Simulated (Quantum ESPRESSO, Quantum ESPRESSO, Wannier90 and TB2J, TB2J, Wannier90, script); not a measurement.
## TB2J couplings of CrB2 against self-consistent energies

How well do couplings taken about one state of CrB2 predict the energy of another order?

Main program and level: Quantum ESPRESSO, Wannier90 and TB2J; PBE, plane waves, collinear spins.

## (1) Set-up

The structure is hexagonal, space group P6/mmm (No. 191). The conventional cell has a = 2.970 Å, b = 2.970 Å, c = 3.070 Å, α = 90.00°, β = 90.00°, γ = 120.00°. Nearest to Cr lie 12 B at 2.30 Å. Nearest to B lie 3 B at 1.71 Å and 6 Cr at 2.30 Å. Farther neighbours are not listed.

The cell is taken from the Crystallography Open Database. 

## (2) Self-consistent run

Isotropic couplings come from the two spin channels of a collinear state, so this run has no spin–orbit coupling. It also sets the energy scale for the windows.

Starting order: parallel moments.

scf.in reads:

```
&control
  calculation = 'scf', prefix = 'w', outdir = './tmp', pseudo_dir = './pseudo'
/
&system
  ibrav = 0, nat = 3, ntyp = 2
  ecutwfc = 57
  occupations = 'smearing', smearing = 'fd', degauss = 0.003675
  nbnd = 24
  nspin = 2
  starting_magnetization(1) = 0.268
/
&electrons
  conv_thr = 1e-09, mixing_beta = 0.4, mixing_mode = 'plain', electron_maxstep = 100
/
CELL_PARAMETERS angstrom
 2.97000000 0.00000000 0.00000000
 -1.48500000 2.57209545 0.00000000
 0.00000000 0.00000000 3.07000000
ATOMIC_SPECIES
 Cr 1.0 Cr.upf
 B 1.0 B.upf
ATOMIC_POSITIONS crystal
 Cr 0.00000000 0.00000000 0.00000000
 B 0.33333333 0.66666667 0.50000000
 B 0.66666667 0.33333333 0.50000000
K_POINTS automatic
 9 9 8 0 0 0
```

Command:

```console
$ OMP_NUM_THREADS=1 mpirun -n 4 pw.x -nk 4 -in scf.in > scf.out
```

Numbers of over 12 decimals in the logs are rounded to 6 here.

What it wrote:

```text
[excerpt: banner, timings and solver notes left out]
Program PWSCF v.7.5 starts
     bravais-lattice index     =            0
     lattice parameter (alat)  =       5.6125  a.u.
     unit-cell volume          =     158.2627 (a.u.)^3
     number of atoms/cell      =            3
     number of atomic types    =            2
     number of electrons       =        20.00
     number of Kohn-Sham states=           24
     kinetic-energy cutoff     =      57.0000  Ry
     charge density cutoff     =     228.0000  Ry
     scf convergence threshold =      1.0E-09
     mixing beta               =       0.4000
     number of iterations used =            8  plain     mixing
     Exchange-correlation= PBE
                           (   1   4   3   4   0   0   0)
     celldm(1)=   5.612487  celldm(2)=   0.000000  celldm(3)=   0.000000
     celldm(4)=   0.000000  celldm(5)=   0.000000  celldm(6)=   0.000000
     crystal axes: (cart. coord. in units of alat)
               a(1) = (   1.000000   0.000000   0.000000 )
               a(2) = (  -0.500000   0.866025   0.000000 )
               a(3) = (   0.000000   0.000000   1.033670 )
     reciprocal axes: (cart. coord. in units 2 pi/alat)
               b(1) = (  1.000000  0.577350 -0.000000 )
               b(2) = (  0.000000  1.154701  0.000000 )
               b(3) = (  0.000000 -0.000000  0.967427 )
     PseudoPot. # 1 for Cr read from file:
     ./pseudo/Cr.upf
     Pseudo is Norm-conserving + core correction, Zval = 14.0
     Generated using ONCVPSP code by D. R. Hamann
     PseudoPot. # 2 for B  read from file:
     ./pseudo/B.upf
     Pseudo is Norm-conserving + core correction, Zval =  3.0
     Generated using ONCVPSP code by D. R. Hamann
     atomic species   valence    mass     pseudopotential
     Cr               14.00     1.00000     Cr( 1.00)
     B                 3.00     1.00000     B ( 1.00)
     Starting magnetic structure
     atomic species   magnetization
     Cr              0.268
     B               0.000
     24 Sym. Ops., with inversion, found
   Cartesian axes
     site n.     atom                  positions (alat units)
         1        Cr     tau(   1) = (   0.0000000   0.0000000   0.0000000  )
         2        B      tau(   2) = (  -0.0000000   0.5773503   0.5168350  )
         3        B      tau(   3) = (   0.5000000   0.2886751   0.5168350  )
[... cut ...]
     estimated scf accuracy    <       0.00000087 Ry
     total magnetization       =     1.51 Bohr mag/cell
     absolute magnetization    =     1.66 Bohr mag/cell
     iteration # 11     ecut=    57.00 Ry     beta= 0.40
     total energy              =    -189.74500197 Ry
     estimated scf accuracy    <       0.00000005 Ry
     total magnetization       =     1.51 Bohr mag/cell
     absolute magnetization    =     1.65 Bohr mag/cell
     iteration # 12     ecut=    57.00 Ry     beta= 0.40
     total energy              =    -189.74500197 Ry
     estimated scf accuracy    <          1.7E-09 Ry
     total magnetization       =     1.51 Bohr mag/cell
     absolute magnetization    =     1.65 Bohr mag/cell
     iteration # 13     ecut=    57.00 Ry     beta= 0.40
     Magnetic moment per site  (integrated on atomic sphere of radius R)
     atom   1 (R=0.320)  charge= 11.7941  magn=  1.4399
     atom   2 (R=0.238)  charge=  1.3356  magn= -0.0207
     atom   3 (R=0.238)  charge=  1.3356  magn= -0.0207
     End of self-consistent calculation
     Number of k-points >= 100: set verbosity='high' to print the bands.
     the Fermi energy is    16.6120 ev
!    total energy              =    -189.74500198 Ry
     estimated scf accuracy    <          5.3E-10 Ry
     smearing contrib. (-TS)   =      -0.00128336 Ry
     internal energy E=F+TS    =    -189.74371862 Ry
     The total energy is F=E-TS. E is the sum of the following terms:
     one-electron contribution =     -66.45282635 Ry
     hartree contribution      =      44.51949151 Ry
     xc contribution           =     -31.44439978 Ry
     ewald contribution        =    -136.36598400 Ry
     total magnetization       =     1.51 Bohr mag/cell
     absolute magnetization    =     1.65 Bohr mag/cell
     convergence has been achieved in  13 iterations
     XML data file, charge density, pseudopotentials, collected wavefunctions
     Called by init_run:
     Called by electrons:
     Called by c_bands:
     Called by *egterg:
     Called by h_psi:
                                        0.00s GPU  (    1239 calls)
     General routines
     Parallel routines
=------------------------------------------------------------------------------=
   JOB DONE.
=------------------------------------------------------------------------------=
=------------------------------------------------------------------------------=
   JOB DONE.
=------------------------------------------------------------------------------=
```

The job ended after 12 s (4 MPI ranks of Arm Neoverse V2, shared host; 49 s of CPU time).

Read from the output:

```yaml
fermi_energy: 16.61 eV
magnetization: 1.51 μB
absolute_magnetization: 1.65 μB
```

Spin moment in the sphere by atom:

```csv
atom,spin moment in the sphere (μB)
Cr1,1.44
B2,-0.02
B3,-0.02
```

The run ends ferromagnetic, in the typed pattern.

## (3) Non-self-consistent run

This interface needs every point of a uniform mesh, without symmetry, and many empty states for the outer window.

nscf.in reads:

```
&control
  calculation = 'nscf', prefix = 'w', outdir = './tmp', pseudo_dir = './pseudo', verbosity = 'low'
/
&system
  ibrav = 0, nat = 3, ntyp = 2
  ecutwfc = 57
  occupations = 'smearing', smearing = 'fd', degauss = 0.003675
  nbnd = 40
  nspin = 2
  starting_magnetization(1) = 0.268
  nosym = .true., noinv = .true.
/
&electrons
  conv_thr = 1e-09, mixing_beta = 0.4, mixing_mode = 'plain', electron_maxstep = 100, diago_full_acc = .true.
/
CELL_PARAMETERS angstrom
 2.97000000 0.00000000 0.00000000
 -1.48500000 2.57209545 0.00000000
 0.00000000 0.00000000 3.07000000
ATOMIC_SPECIES
 Cr 1.0 Cr.upf
 B 1.0 B.upf
ATOMIC_POSITIONS crystal
 Cr 0.00000000 0.00000000 0.00000000
 B 0.33333333 0.66666667 0.50000000
 B 0.66666667 0.33333333 0.50000000
K_POINTS crystal
64
 0.0000000000 0.0000000000 0.0000000000 0.01562500
 0.0000000000 0.0000000000 0.2500000000 0.01562500
 0.0000000000 0.0000000000 0.5000000000 0.01562500
 ... (the rest of the uniform mesh)
```

Command:

```console
$ OMP_NUM_THREADS=1 mpirun -n 4 pw.x -nk 4 -in nscf.in > nscf.out
```

What it wrote:

```text
[excerpt: banner, timings and solver notes left out]
[banner, memory and clock lines left out]
     bravais-lattice index     =            0
     lattice parameter (alat)  =       5.6125  a.u.
     unit-cell volume          =     158.2627 (a.u.)^3
     number of atoms/cell      =            3
     number of atomic types    =            2
     number of electrons       =        20.00
     number of Kohn-Sham states=           40
     kinetic-energy cutoff     =      57.0000  Ry
     charge density cutoff     =     228.0000  Ry
[...]
new r_m :   0.2382 (alat units)  1.3367 (a.u.) for type    2
     The potential is recalculated from file :
     ./tmp/w.save/charge-density
     Starting wfcs are   18 randomized atomic wfcs +   22 random wfcs
     Band Structure Calculation
     End of band structure calculation
     Number of k-points >= 100: set verbosity='high' to print the bands.
     the Fermi energy is    16.6790 ev
     (compare with:    16.6120 eV, computed in scf)
     XML data file, pseudopotentials, collected wavefunctions
                                        0.00s GPU  (    1089 calls)
                                        0.00s GPU  (    1089 calls)
```

It took 14 s on 4 MPI ranks.

## (4) The interface to Wannier90, spin up

Overlaps and projections are written for Wannier90; the same call with spin_component = 'down' serves the other channel.

pw2wan.in reads:

```
&inputpp
  outdir = './tmp', prefix = 'w', seedname = 'w_up'
  write_mmn = .true., write_amn = .true., spin_component = 'up'
/
```

Command:

```console
$ OMP_NUM_THREADS=1 mpirun -n 4 pw2wannier90.x -in pw2wan.in > pw2wannier90_up.out
```

What it wrote:

```text
[excerpt: banner, timings and solver notes left out]
[banner, memory and clock lines left out]
     Reading nscf_save data
     ./tmp/w.save/
     IMPORTANT: XC functional enforced from input :
     Exchange-correlation= PBE
                           (   1   4   3   4   0   0   0)
     Any further DFT definition will be discarded
     Please, verify this is what you really want
     Check: negative core charge=   -0.000027
     Reading collected, re-writing distributed wavefunctions
      Spin CASE ( up )
  Wannier mode is: standalone
  -----------------
  *** Reading nnkp
[...]
[... cut ...]
    0.500005    0.288672    0.516835  1  2  1    1.000000
    0.500005    0.288672    0.516835  1  3  1    1.000000
  Reading data about k-point neighbours
  All neighbours are found
  Opening pp-files
  *** Compute  A projections
  Number of local k points =      128
  AMN calculated
  ---------------
  *** Compute  M
  ---------------
  Number of local k points =      128
  MMN calculated
  *** Orbital terms are not computed
  *** SHC terms are not computed
  ----------------
  *** Write bands
  ----------------
  *** Plot info is not printed
  *** Parity info is not printed
  ------------
  *** Stop pp
  ------------
     Internal routines:
     Internal routines:
```

Elapsed: 4.8 s, on 4 MPI ranks.

## (5) Wannier90, spin up

The subspace is chosen for smoothness across the zone with the frozen states kept; with no localisation steps the functions are the projections of the trial orbitals on that subspace.

w_up.win reads:

```
num_wann = 17
num_bands = 36
exclude_bands = 1-4
dis_win_max = 64.72
dis_froz_max = 18.61
dis_num_iter = 200
dis_conv_tol = 1e-7
dis_mix_ratio = 0.8
num_iter = 0
conv_tol = 1e-6
conv_window = 4
num_print_cycles = 50
guiding_centres = true
write_hr = true
write_xyz = true
begin projections
f=0.000000,0.000000,0.000000:s;p;d
f=0.333333,0.666667,0.500000:s;p
f=0.666667,0.333333,0.500000:s;p
end projections
begin unit_cell_cart
ang
 2.97000000 0.00000000 0.00000000
 -1.48500000 2.57209545 0.00000000
 0.00000000 0.00000000 3.07000000
end unit_cell_cart
begin atoms_frac
Cr 0.00000000 0.00000000 0.00000000
B 0.33333333 0.66666667 0.50000000
B 0.66666667 0.33333333 0.50000000
end atoms_frac
mp_grid = 4 4 4
begin kpoints
 0.0000000000 0.0000000000 0.0000000000
 0.0000000000 0.0000000000 0.2500000000
 0.0000000000 0.0000000000 0.5000000000
 ... (the rest of the uniform mesh)
end kpoints
```

Command:

```console
$ OMP_NUM_THREADS=1 mpirun -n 4 wannier90.x w_up > wannier90_up.out
```

What it wrote:

```text
[excerpt: banners, tables of k-points and intermediate centres left out]
                                    SYSTEM
                                    ------
                              Lattice Vectors (Ang)
                    a_1     2.970000   0.000000   0.000000
                    a_2    -1.485000   2.572095   0.000000
                    a_3     0.000000   0.000000   3.070000
                   Unit Cell Volume:      23.45211  (Ang^3)
                        Reciprocal-Space Vectors (Ang^-1)
                    b_1     2.115551   1.221414  -0.000000
[...]
|    Tag                                                Ncalls|
 |---------------------------------------------------------------------------|
 |kmesh: get                                        :         1|
 |overlap: read                                     :         1|
 |dis: main                                         :         1|
 |wann: main                                        :         1|
 |plot: main                                        :         1|
 *---------------------------------------------------------------------------*
 All done: wannier90 exiting
```

Numbers from this step:

- gauge-invariant spread: 8.514 Å²
- diagonal spread: 3.80e-4 Å²
- off-diagonal spread: 6.686 Å²
- total spread: 15.20 Å²

Interpolated by postw90 (geninterp) along a path through the zone, the model misses the run's bands near the Fermi energy by 44 meV r.m.s. (187 meV at most).

## (6) Wannier90, spin down

w_dn.win is the same file as w_up.win; the overlaps are those of the other spin channel.

Command:

```console
$ OMP_NUM_THREADS=1 mpirun -n 4 wannier90.x w_dn > wannier90_dn.out
```

What it wrote:

```text
[excerpt: banners, tables of k-points and intermediate centres left out]
                                    SYSTEM
                                    ------
                              Lattice Vectors (Ang)
                    a_1     2.970000   0.000000   0.000000
                    a_2    -1.485000   2.572095   0.000000
                    a_3     0.000000   0.000000   3.070000
                   Unit Cell Volume:      23.45211  (Ang^3)
                        Reciprocal-Space Vectors (Ang^-1)
                    b_1     2.115551   1.221414  -0.000000
[...]
|    Tag                                                Ncalls|
 |---------------------------------------------------------------------------|
 |kmesh: get                                        :         1|
 |overlap: read                                     :         1|
 |dis: main                                         :         1|
 |wann: main                                        :         1|
 |plot: main                                        :         1|
 *---------------------------------------------------------------------------*
 All done: wannier90 exiting
```

Numbers from this step:

| Property | Result |
| --- | --- |
| gauge-invariant spread | 8.595 Å² |
| diagonal spread | 4.47e-4 Å² |
| off-diagonal spread | 6.932 Å² |
| total spread | 15.53 Å² |

Interpolated by postw90 (geninterp) along a path through the zone, the model misses the run's bands near the Fermi energy by 38 meV r.m.s. (207 meV at most).

## (7) Couplings by TB2J, mesh 9×9×7

TB2J builds Green's functions from the two spin models and rotates the on-site exchange splitting of each magnetic atom.

Command:

```console
$ OMP_NUM_THREADS=1 wann2J.py --posfile POSCAR --efermi 16.6120 --kmesh 9 9 7 --elements Cr --prefix_up w_up --prefix_down w_dn --emin -16.0 --nz 60 --rcut 8 --np 1 --output_path TB2J_results > tb2j.out
```

What it wrote:

```text
TB2J version 0.9.22
Copyright (C) 2018-2026  TB2J group.
This software is distributed with the 2-Clause BSD License, without any warranty. For more details, see the LICENSE file delivered with this software.
Reading atomic structure from file ./POSCAR.
Reading Wannier90 hamiltonian: spin up.
Reading Wannier90 hamiltonian: spin down.
Starting to calculate exchange.
Using CPU for calculation.
starting to prepare eigenvalues and eigenvectors for 567 k-points...
Finished preparing eigenvalues and eigenvectors.
starting to prepare eigenvalues and eigenvectors for 567 k-points...
Finished preparing eigenvalues and eigenvectors.
A gap is found at -16.013444, set emin to it.
Green's function Calculation started.
All calculation finished. The results are in TB2J_results directory.
```

The first shells (meV; mean, least and largest); the sums below use all pairs:

```csv
pair,distance (Å),pairs,mean,least,largest
Cr-Cr,2.970,6,0.810,0.653,0.889
Cr-Cr,3.070,2,22.8,22.8,22.8
Cr-Cr,4.272,12,-2.71,-2.80,-2.66
Cr-Cr,5.144,6,-2.41,-2.44,-2.35
Cr-Cr,5.940,6,-0.898,-0.962,-0.771
Cr-Cr,5.991,12,2.56,2.36,2.66
Cr-Cr,6.140,2,0.852,0.852,0.852
Cr-Cr,6.686,12,0.0212,-0.0035,0.0703
```

A run on the coarser mesh 5×5×5 gave -0.675 meV for the first shell, so the couplings aren't converged in the mesh.

[end of part 1 of 2]

[Logs and program files are shortened in this print: banners, set-up blocks, solver, clock and traceback lines can be left out without a mark of their own.]

[Logs are printed without paths, hosts, clocks, repeated set-up lines and the standing remarks that a program may print on its own settings, such as how far it seeks lower states.]

[Hosts, paths, dates, database ids (printed as entryN), source tags and the programs' standing remarks are cut or masked in the printed files.]

[Where a cell is said to come from a database of computed structures, the database is the Materials Project.]

[Lattice constants of own cells that a recipe calls measured were typed without a cited source.]
